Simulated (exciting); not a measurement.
## O K-edge absorption of TiOF2, all-electron BSE

How far do the exchange and direct terms reshape the O K edge of TiOF2?

Main program and level: exciting sodium; X-ray absorption, core-level Bethe-Salpeter equation, exchange and statically screened direct term, Tamm-Dancoff, all-electron LAPW+lo LDA.

## 1. Starting point

It takes space group P4_2/mmc (No. 131, tetragonal). The conventional cell has a = 3.805 Å, b = 3.805 Å, c = 7.894 Å, α = 90.00°, β = 90.00°, γ = 90.00°. Nearest to Ti lie 2 O at 1.90 Å and 4 F at 1.90 to 1.97 Å. Nearest to F lie 2 Ti at 1.97 Å. Nearest to F lie 2 Ti at 1.90 Å. Nearest to O lie 2 Ti at 1.90 Å. Farther neighbours and most contacts between anions are not listed.

As a file:

```cif
data_structure
_symmetry_space_group_name_H-M 'P4_2/mmc'
_symmetry_Int_Tables_number 131
_cell_length_a 3.8047
_cell_length_b 3.8047
_cell_length_c 7.8935
_cell_angle_alpha 90.000
_cell_angle_beta 90.000
_cell_angle_gamma 90.000
_cell_volume 114.26
loop_
_atom_site_label
_atom_site_type_symbol
_atom_site_symmetry_multiplicity
_atom_site_Wyckoff_symbol
_atom_site_fract_x
_atom_site_fract_y
_atom_site_fract_z
_atom_site_occupancy
Ti1 Ti 2 a 0.00000 0.00000 0.50000 1
F1 F 2 e 0.00000 0.00000 0.75000 1
F2 F 2 c 0.00000 0.50000 0.00000 1
O1 O 2 d 0.00000 0.50000 0.50000 1
```

Differences between curves are given as r.m.s. difference over r.m.s. height.

## 2. The self-consistent potential

The species files are the program's own, with muffin-tin radii set in the input.

input.xml reads:

```
<input>
  <title>TiOF2</title>
  <structure speciespath="." autormt="false" epslat="1.0e-5">
    <crystal>
      <basevect>7.1898447645 0.0000000000 0.0000000000</basevect>
      <basevect>0.0000000000 7.1898447645 0.0000000000</basevect>
      <basevect>0.0000000000 0.0000000000 14.9166287510</basevect>
    </crystal>
    <species speciesfile="Ti.xml" rmt="2.021">
      <atom coord="0.0000000000 0.0000000000 0.5000000000"/>
      <atom coord="0.0000000000 0.0000000000 0.0000000000"/>
    </species>
    <species speciesfile="F.xml" rmt="1.466">
      <atom coord="0.0000000000 0.0000000000 0.7500000000"/>
      <atom coord="0.0000000000 0.0000000000 0.2500000000"/>
      <atom coord="0.0000000000 0.5000000000 0.0000000000"/>
      <atom coord="0.5000000000 0.0000000000 0.5000000000"/>
    </species>
    <species speciesfile="O.xml" rmt="1.466">
      <atom coord="0.0000000000 0.5000000000 0.5000000000"/>
      <atom coord="0.5000000000 0.0000000000 0.0000000000"/>
    </species>
  </structure>
  <groundstate do="fromscratch" xctype="LDA_PW" ngridk="4 4 2" rgkmax="6.5" gmaxvr="14" nempty="8" swidth="0.001" maxscl="100" epsengy="1e-5"/>
</input>
```

The run is started by

```console
$ OMP_NUM_THREADS=1 mpirun -n 4 exciting
```

Numbers of over 12 decimals in the logs are rounded to 6 here.

The log of the run:

```text
EXCITING SODIUM started
********************************************************************************
* Ground-state run starting from atomic densities                              *
********************************************************************************
+ Starting initialization                                                      +
[... lattice and species ...]
 Spin treatment                             :    spin-unpolarised
 Number of Bravais lattice symmetries       :      16
[...]
+ Self-consistent loop stopped                                                 +
 STATE.OUT is written
********************************************************************************
* Groundstate module stopped                                                   *
********************************************************************************
 Total time spent (seconds)                 :       250.29
- CAUTION! Warnings have been written in file WARNING.OUT !                    -
| EXCITING SODIUM stopped                                                      =
[key lines of the parts left out:]
Total energy                               :     -2251.50127185
Fermi energy                               :         0.03829102
```

Elapsed: 4.2 min, on 4 MPI ranks of Intel Xeon at 2.70GHz, shared host.

The warnings file holds hints only, no warning.

The mesh shows a gap of 1.81 eV. Core levels (Dirac, from the valence top):

| atom | level | energy (eV) |
| --- | --- | --- |
| Ti | 1s1/2 | -4849.6 |
| Ti | 2s1/2 | -530.4 |
| Ti | 2p1/2 | -442.6 |
| Ti | 2p3/2 | -436.9 |
| F | 1s1/2 | -649.7 |
| O | 1s1/2 | -499.7 |

## 3. A richer basis for the empty states

Each species file gets more local orbitals, built from u and its energy derivative at 0.15 Ha and u at 0.9 Ha.

input.xml is that of step 2.

SPECIES.xml, added lines reads:

```
<lo l="L">  <!-- L = 0, 1, 2 -->
  <wf matchingOrder="0" trialEnergy="0.1500" searchE="false"/>
  <wf matchingOrder="1" trialEnergy="0.1500" searchE="false"/>
  <wf matchingOrder="0" trialEnergy="0.9000" searchE="false"/>
</lo>
```

The run is started by

```console
$ OMP_NUM_THREADS=1 mpirun -n 4 exciting
```

The log of the run:

```text
EXCITING SODIUM started
********************************************************************************
* Ground-state run starting from atomic densities                              *
********************************************************************************
+ Starting initialization                                                      +
[... lattice and species ...]
 Spin treatment                             :    spin-unpolarised
 Number of Bravais lattice symmetries       :      16
[...]
+ Self-consistent loop stopped                                                 +
 STATE.OUT is written
********************************************************************************
* Groundstate module stopped                                                   *
********************************************************************************
 Total time spent (seconds)                 :       229.76
- CAUTION! Warnings have been written in file WARNING.OUT !                    -
| EXCITING SODIUM stopped                                                      =
[key lines of the parts left out:]
Total energy                               :     -2251.51003497
Fermi energy                               :         0.03955713
```

It took 3.9 min on 4 MPI ranks.

Against the first ground state the total energy moves by -30 meV an atom and the gap by 0.01 eV.

## 4. Screening, kernels and BSE for O atom 7

The absorber has 2 Ti at 1.90 Å (linear, site symmetry mmm).

input.xml, as its differences from that of step 3:

```diff
@@ -23,3 +23,20 @@
   </structure>
-  <groundstate do="fromscratch" xctype="LDA_PW" ngridk="4 4 2" rgkmax="6.5" gmaxvr="14" nempty="8" swidth="0.001" maxscl="100" epsengy="1e-5"/>
+  <groundstate do="skip" xctype="LDA_PW" ngridk="4 4 2" rgkmax="6.5" gmaxvr="14" nempty="8" swidth="0.001" maxscl="100" epsengy="1e-5"/>
+  <xs xstype="BSE" ngridk="3 3 2" ngridq="3 3 2" vkloff="0.097 0.273 0.493" rgkmax="6.5" nempty="53" gqmax="3" lmaxapwwf="5" lmaxemat="2" broad="0.01654" tevout="true">
+    <energywindow intv="17.985 19.602" points="439"/>
+    <screening screentype="full" nempty="81"/>
+    <BSE xas="true" xasspecies="3" xasatom="1" xasedge="K" bsetype="singlet" nstlxas="1 49"/>
+    <qpointset>
+      <qpoint>0 0 0</qpoint>
+    </qpointset>
+    <plan>
+      <doonly task="xsgeneigvec"/>
+      <doonly task="writepmatxs"/>
+      <doonly task="scrgeneigvec"/>
+      <doonly task="scrwritepmat"/>
+      <doonly task="screen"/>
+      <doonly task="scrcoulint"/>
+      <doonly task="exccoulint"/>
+    </plan>
+  </xs>
 </input>
```

input.xml for the last start (plan only) reads:

```
  <plan>
    <doonly task="bse"/>
  </plan>
```

The run is started by

```console
$ OMP_NUM_THREADS=1 mpirun -n 4 exciting
$ OMP_NUM_THREADS=4 exciting
```

The log of the run:

```text
| EXCITING SODIUM started for task xsgeneigvec ( 301)                          =
One-shot GS runs for BSE calculations
One-shot GS runs for k+qmt/2 grids
Info(xsgeneigvec): Generating eigenvectors for Q-point      1
Info(xsgeneigvec): Generation of eigenvectors finished
| EXCITING SODIUM started for task writepmatxs ( 320)                          =
Info(writepmatxs): Momentum matrix elements finished
| EXCITING SODIUM started for task scrgeneigvec ( 401)                         =
One-shot GS runs for BSE calculations
One-shot GS runs for k+qmt/2 grids
[...]
Info(setup_bse_block): Setting up RR part of hamiltonian
Info(setup_bse_block): Singlet spin state
Info(bse): Diagonalizing RR Hamiltonian (TDA)
Info(bse): Invoking Lapack routine ZHEEVR
      1764 eigen solutions found in the interval:
         i1=       1 i2=    1764
Info(bse): Writing excition energies and oscillator strengths to text file.
Info(makespectrum_dist): Making spectrum using formula for coupling with time reversed AR basis.
Info(makespectrum_dist): Using formalism for vanishing momentum transfer.
Info(writederived): Writing quantities derived from the macroscopic dielectric function.
Info(bselauncher): Spectrum finished for iqmt=  1
Info(bselauncher): All done for BSE type singlet
```

Wall time 18 min (4 MPI ranks).

Wall time by task: xsgeneigvec 28 s, writepmatxs 13 s, scrgeneigvec 23 s, scrwritepmat 14 s, screen 3.2 min, scrcoulint 4.1 min, exccoulint 9.6 min, bse 7.2 s.

The O K spectrum of O atom 7 (energy from the Kohn–Sham onset, core level to the lowest empty state found on the meshes used, 501.40 eV; the ground-state mesh sets it, and the shifted mesh has its lowest transition 0.16 eV above it; Im ε scaled to the maximum of the singlet run; cut below the end of the band set):

| E (eV) | isotropic | ε ⊥ c | ε ∥ c |
| --- | --- | --- | --- |
| -5.0 | 0.02 | 0.02 | 0.03 |
| -4.5 | 0.02 | 0.02 | 0.03 |
| -4.0 | 0.03 | 0.03 | 0.04 |
| -3.5 | 0.04 | 0.04 | 0.06 |
| -3.0 | 0.06 | 0.05 | 0.09 |
| -2.5 | 0.11 | 0.08 | 0.16 |
| -2.0 | 0.21 | 0.15 | 0.33 |
| -1.5 | 0.52 | 0.37 | 0.83 |
| -1.0 | 0.95 | 0.69 | 1.47 |
| -0.5 | 0.67 | 0.56 | 0.89 |
| 0.0 | 0.38 | 0.32 | 0.48 |
| 0.5 | 0.36 | 0.37 | 0.34 |
| 1.0 | 0.32 | 0.39 | 0.17 |
| 1.5 | 0.32 | 0.43 | 0.10 |
| 2.0 | 0.27 | 0.37 | 0.07 |
| 2.5 | 0.25 | 0.35 | 0.06 |
| 3.0 | 0.22 | 0.30 | 0.05 |
| 3.5 | 0.16 | 0.21 | 0.05 |
| 4.0 | 0.13 | 0.17 | 0.07 |
| 4.5 | 0.12 | 0.13 | 0.10 |
| 5.0 | 0.13 | 0.13 | 0.13 |
| 5.5 | 0.19 | 0.17 | 0.23 |
| 6.0 | 0.22 | 0.19 | 0.29 |
| 6.5 | 0.20 | 0.16 | 0.28 |
| 7.0 | 0.19 | 0.16 | 0.26 |
| 7.5 | 0.14 | 0.14 | 0.16 |
| 8.0 | 0.16 | 0.18 | 0.11 |
| 8.5 | 0.19 | 0.22 | 0.15 |
| 9.0 | 0.27 | 0.29 | 0.24 |
| 9.5 | 0.28 | 0.27 | 0.31 |
| 10.0 | 0.25 | 0.24 | 0.28 |
| 10.5 | 0.21 | 0.21 | 0.21 |
| 11.0 | 0.23 | 0.23 | 0.23 |
| 11.5 | 0.29 | 0.28 | 0.29 |
| 12.0 | 0.41 | 0.45 | 0.35 |
| 12.5 | 0.46 | 0.53 | 0.31 |
| 13.0 | 0.42 | 0.50 | 0.26 |
| 13.5 | 0.40 | 0.46 | 0.27 |
| 14.0 | 0.33 | 0.35 | 0.30 |
| 14.5 | 0.25 | 0.24 | 0.26 |
| 15.0 | 0.19 | 0.19 | 0.19 |
| 15.5 | 0.16 | 0.16 | 0.17 |
| 16.0 | 0.14 | 0.13 | 0.16 |
| 16.5 | 0.10 | 0.09 | 0.13 |
| 17.0 | 0.11 | 0.09 | 0.17 |
| 17.5 | 0.13 | 0.12 | 0.16 |
| 18.0 | 0.14 | 0.14 | 0.13 |
| 18.5 | 0.12 | 0.12 | 0.11 |
| 19.0 | 0.11 | 0.10 | 0.12 |
| 19.5 | 0.10 | 0.09 | 0.13 |
| 20.0 | 0.09 | 0.09 | 0.11 |
| 20.5 | 0.10 | 0.09 | 0.10 |
| 21.0 | 0.12 | 0.12 | 0.13 |
| 21.5 | 0.16 | 0.15 | 0.20 |
| 22.0 | 0.20 | 0.18 | 0.25 |
| 22.5 | 0.23 | 0.20 | 0.30 |
| 23.0 | 0.20 | 0.18 | 0.25 |
| 23.5 | 0.21 | 0.22 | 0.19 |
| 24.0 | 0.17 | 0.18 | 0.14 |
| 24.5 | 0.11 | 0.12 | 0.10 |

Maxima (height): -0.9 eV (1.00), 1.3 eV (0.33), 2.7 eV (0.26), 5.9 eV (0.22), 9.2 eV (0.29), 12.3 eV (0.48) and 22.5 eV (0.24).

The Hamiltonian has 1764 rows. The lowest groups of eigenvalues and the brightest ones, on the scale above (the program counts from the shifted mesh's onset, 0.16 eV higher). Core spinors bring spin-forbidden partners, so dark means forbidden by spin or by symmetry, and the shifted mesh splits states that symmetry would keep together:

| energy (eV) | states within 10 meV | relative strength |
| --- | --- | --- |
| -1.376 | 1 | dark |
| -1.361 | 1 | 0.31 |
| -1.323 | 4 | dark |
| -1.311 | 1 | dark |
| -1.295 | 1 | 0.31 |
| -0.930 | 1 | dark |
| -0.887 | 1 | 1.00 |
| -0.791 | 1 | 0.97 |
| 0.743 | 2 | 0.18 |
| 1.332 | 2 | 0.20 |
| 12.193 | 2 | 0.19 |

## 5. Independent particles

input.xml, as its differences from that of step 4:

```diff
@@ -27,3 +27,3 @@
     <screening screentype="full" nempty="81"/>
-    <BSE xas="true" xasspecies="3" xasatom="1" xasedge="K" bsetype="singlet" nstlxas="1 49"/>
+    <BSE xas="true" xasspecies="3" xasatom="1" xasedge="K" bsetype="IP" nstlxas="1 49"/>
     <qpointset>
@@ -32,9 +32,3 @@
     <plan>
-      <doonly task="xsgeneigvec"/>
-      <doonly task="writepmatxs"/>
-      <doonly task="scrgeneigvec"/>
-      <doonly task="scrwritepmat"/>
-      <doonly task="screen"/>
-      <doonly task="scrcoulint"/>
-      <doonly task="exccoulint"/>
+      <doonly task="bse"/>
     </plan>
```

The run is started by

```console
$ OMP_NUM_THREADS=4 exciting
```

The log of the run:

```text
| EXCITING SODIUM started for task bse ( 445)                                  =
Info(bselauncher): Init time:    1.206721
Info(bselauncher): Setting up and diagonalizing BSE Hamiltonian.
Info(bselauncher): Using momentum transfer vectors from list :   1 to  1
Info(bselauncher): Distributing qmt-points over   1 processes.
Info(bselauncher): BSE type: IP
Info(bselauncher): Momentum transfer list index: iqmt=  1
Info(bselauncher): Momentum transfer: vqmtl=   0.000   0.000   0.000
Info(bse): Inspecting occupations...
Info(setranges_modxs): Number of non-reduced k-points:       18
[...]
highest unoccupied state:  81
  Opening gap with a scissor of:      0.000/H      0.000/eV
Info(select_transitions): Number of participating transitions:    1764
Info(bse): Selecting transitions...
Info(bse):bsegap (eV):   501.560489
Info(bse): IP requested, nothing much to do
Info(bse): Writing excition energies and oscillator strengths to text file.
Info(makespectrum_dist): Making spectrum using formula for coupling with time reversed AR basis.
Info(makespectrum_dist): Using formalism for vanishing momentum transfer.
Info(writederived): Writing quantities derived from the macroscopic dielectric function.
Info(bselauncher): Spectrum finished for iqmt=  1
Info(bselauncher): All done for BSE type IP
```

The job ended after 3 s (4 threads).

Maxima (height): 2.3 eV (0.72), 5.0 eV (0.26), 5.7 eV (0.27), 14.9 eV (0.52) and 24.3 eV (0.30); 1 lower ones aren't listed. The spectrum differs from the singlet run by 76 % r.m.s. Moving the earlier curve by +2.9 eV leaves 33 %. The highest maximum lies at 2.3 eV (0.72), against -0.9 eV (1.00).

## 6. Exchange alone

input.xml, as its differences from that of step 5:

```diff
@@ -27,3 +27,3 @@
     <screening screentype="full" nempty="81"/>
-    <BSE xas="true" xasspecies="3" xasatom="1" xasedge="K" bsetype="IP" nstlxas="1 49"/>
+    <BSE xas="true" xasspecies="3" xasatom="1" xasedge="K" bsetype="RPA" nstlxas="1 49"/>
     <qpointset>
```

The run is started by

```console
$ OMP_NUM_THREADS=4 exciting
```

The log of the run:

```text
| EXCITING SODIUM started for task bse ( 445)                                  =
Info(bselauncher): Init time:    1.191459
Info(bselauncher): Setting up and diagonalizing BSE Hamiltonian.
Info(bselauncher): Using momentum transfer vectors from list :   1 to  1
Info(bselauncher): Distributing qmt-points over   1 processes.
Info(bselauncher): BSE type: RPA
Info(bselauncher): Momentum transfer list index: iqmt=  1
Info(bselauncher): Momentum transfer: vqmtl=   0.000   0.000   0.000
Info(bse): Inspecting occupations...
Info(setranges_modxs): Number of non-reduced k-points:       18
[...]
Info(setup_bse_block): Setting up RR part of hamiltonian
Info(setup_bse_block): Using RPA approximation
Info(bse): Diagonalizing RR Hamiltonian (TDA)
Info(bse): Invoking Lapack routine ZHEEVR
      1764 eigen solutions found in the interval:
         i1=       1 i2=    1764
Info(bse): Writing excition energies and oscillator strengths to text file.
Info(makespectrum_dist): Making spectrum using formula for coupling with time reversed AR basis.
Info(makespectrum_dist): Using formalism for vanishing momentum transfer.
Info(writederived): Writing quantities derived from the macroscopic dielectric function.
Info(bselauncher): Spectrum finished for iqmt=  1
Info(bselauncher): All done for BSE type RPA
```

Run time: 10 s. Hardware: 4 threads.

Maxima (height): 2.3 eV (0.72), 5.0 eV (0.26), 5.7 eV (0.27), 14.9 eV (0.52) and 24.3 eV (0.31); 1 lower ones aren't listed. The spectrum differs from the independent-particle run by 4 % r.m.s.

## 7. Broadening

Changed against the first singlet run: half width (eV) from 0.45 to 1.35.

input.xml, as its differences from that of step 6:

```diff
@@ -24,6 +24,6 @@
   <groundstate do="skip" xctype="LDA_PW" ngridk="4 4 2" rgkmax="6.5" gmaxvr="14" nempty="8" swidth="0.001" maxscl="100" epsengy="1e-5"/>
-  <xs xstype="BSE" ngridk="3 3 2" ngridq="3 3 2" vkloff="0.097 0.273 0.493" rgkmax="6.5" nempty="53" gqmax="3" lmaxapwwf="5" lmaxemat="2" broad="0.01654" tevout="true">
+  <xs xstype="BSE" ngridk="3 3 2" ngridq="3 3 2" vkloff="0.097 0.273 0.493" rgkmax="6.5" nempty="53" gqmax="3" lmaxapwwf="5" lmaxemat="2" broad="0.04961" tevout="true">
     <energywindow intv="17.985 19.602" points="439"/>
     <screening screentype="full" nempty="81"/>
-    <BSE xas="true" xasspecies="3" xasatom="1" xasedge="K" bsetype="RPA" nstlxas="1 49"/>
+    <BSE xas="true" xasspecies="3" xasatom="1" xasedge="K" bsetype="singlet" nstlxas="1 49"/>
     <qpointset>
```

The run is started by

```console
$ OMP_NUM_THREADS=4 exciting
```

The log of the run:

```text
| EXCITING SODIUM started for task bse ( 445)                                  =
Info(bselauncher): Init time:    1.121011
Info(bselauncher): Setting up and diagonalizing BSE Hamiltonian.
Info(bselauncher): Using momentum transfer vectors from list :   1 to  1
Info(bselauncher): Distributing qmt-points over   1 processes.
Info(bselauncher): BSE type: singlet
Info(bselauncher): Momentum transfer list index: iqmt=  1
Info(bselauncher): Momentum transfer: vqmtl=   0.000   0.000   0.000
Info(bse): Inspecting occupations...
[...]
Info(setup_bse_block): Setting up RR part of hamiltonian
Info(setup_bse_block): Singlet spin state
Info(bse): Diagonalizing RR Hamiltonian (TDA)
Info(bse): Invoking Lapack routine ZHEEVR
      1764 eigen solutions found in the interval:
         i1=       1 i2=    1764
Info(bse): Writing excition energies and oscillator strengths to text file.
Info(makespectrum_dist): Making spectrum using formula for coupling with time reversed AR basis.
Info(makespectrum_dist): Using formalism for vanishing momentum transfer.
Info(writederived): Writing quantities derived from the macroscopic dielectric function.
Info(bselauncher): Spectrum finished for iqmt=  1
Info(bselauncher): All done for BSE type singlet
```

Wall time 9 s (4 threads).

Against the singlet run the r.m.s. difference is 33 %. The highest maximum lies at -0.8 eV (0.44), against -0.9 eV (1.00). Only the width of each line changes; the area stays. A table step wider than the lines misses their tops.

| E (eV) | first run | this run |
| --- | --- | --- |
| -11.0 | 0.00 | 0.01 |
| -10.0 | 0.01 | 0.02 |
| -9.0 | 0.01 | 0.02 |
| -8.0 | 0.01 | 0.02 |
| -7.0 | 0.01 | 0.03 |
| -6.0 | 0.01 | 0.04 |
| -5.0 | 0.02 | 0.05 |
| -4.0 | 0.03 | 0.08 |
| -3.0 | 0.06 | 0.14 |
| -2.0 | 0.21 | 0.28 |
| -1.0 | 0.95 | 0.44 |
| 0.0 | 0.38 | 0.39 |
| 1.0 | 0.32 | 0.31 |
| 2.0 | 0.27 | 0.26 |
| 3.0 | 0.22 | 0.22 |
| 4.0 | 0.13 | 0.18 |
| 5.0 | 0.13 | 0.17 |
| 6.0 | 0.22 | 0.19 |
| 7.0 | 0.19 | 0.19 |
| 8.0 | 0.16 | 0.19 |
| 9.0 | 0.27 | 0.23 |
| 10.0 | 0.25 | 0.24 |
| 11.0 | 0.23 | 0.26 |
| 12.0 | 0.41 | 0.31 |
| 13.0 | 0.42 | 0.32 |
| 14.0 | 0.33 | 0.28 |
| 15.0 | 0.19 | 0.21 |
| 16.0 | 0.14 | 0.16 |
| 17.0 | 0.11 | 0.14 |
| 18.0 | 0.14 | 0.13 |
| 19.0 | 0.11 | 0.12 |
| 20.0 | 0.09 | 0.12 |
| 21.0 | 0.12 | 0.14 |
| 22.0 | 0.20 | 0.16 |
| 23.0 | 0.20 | 0.16 |
| 24.0 | 0.17 | 0.14 |

(Part 1 of 2 ends here.)

[Banner, clock and machine lines of the logs are left out without a mark of their own.]

[Logs are printed without paths, hosts, clocks, repeated set-up lines and the standing remarks that a program may print on its own settings, such as how far it seeks lower states.]

[Hosts, paths, dates, database ids (printed as entryN), source tags and the programs' standing remarks are cut or masked in the printed files.]
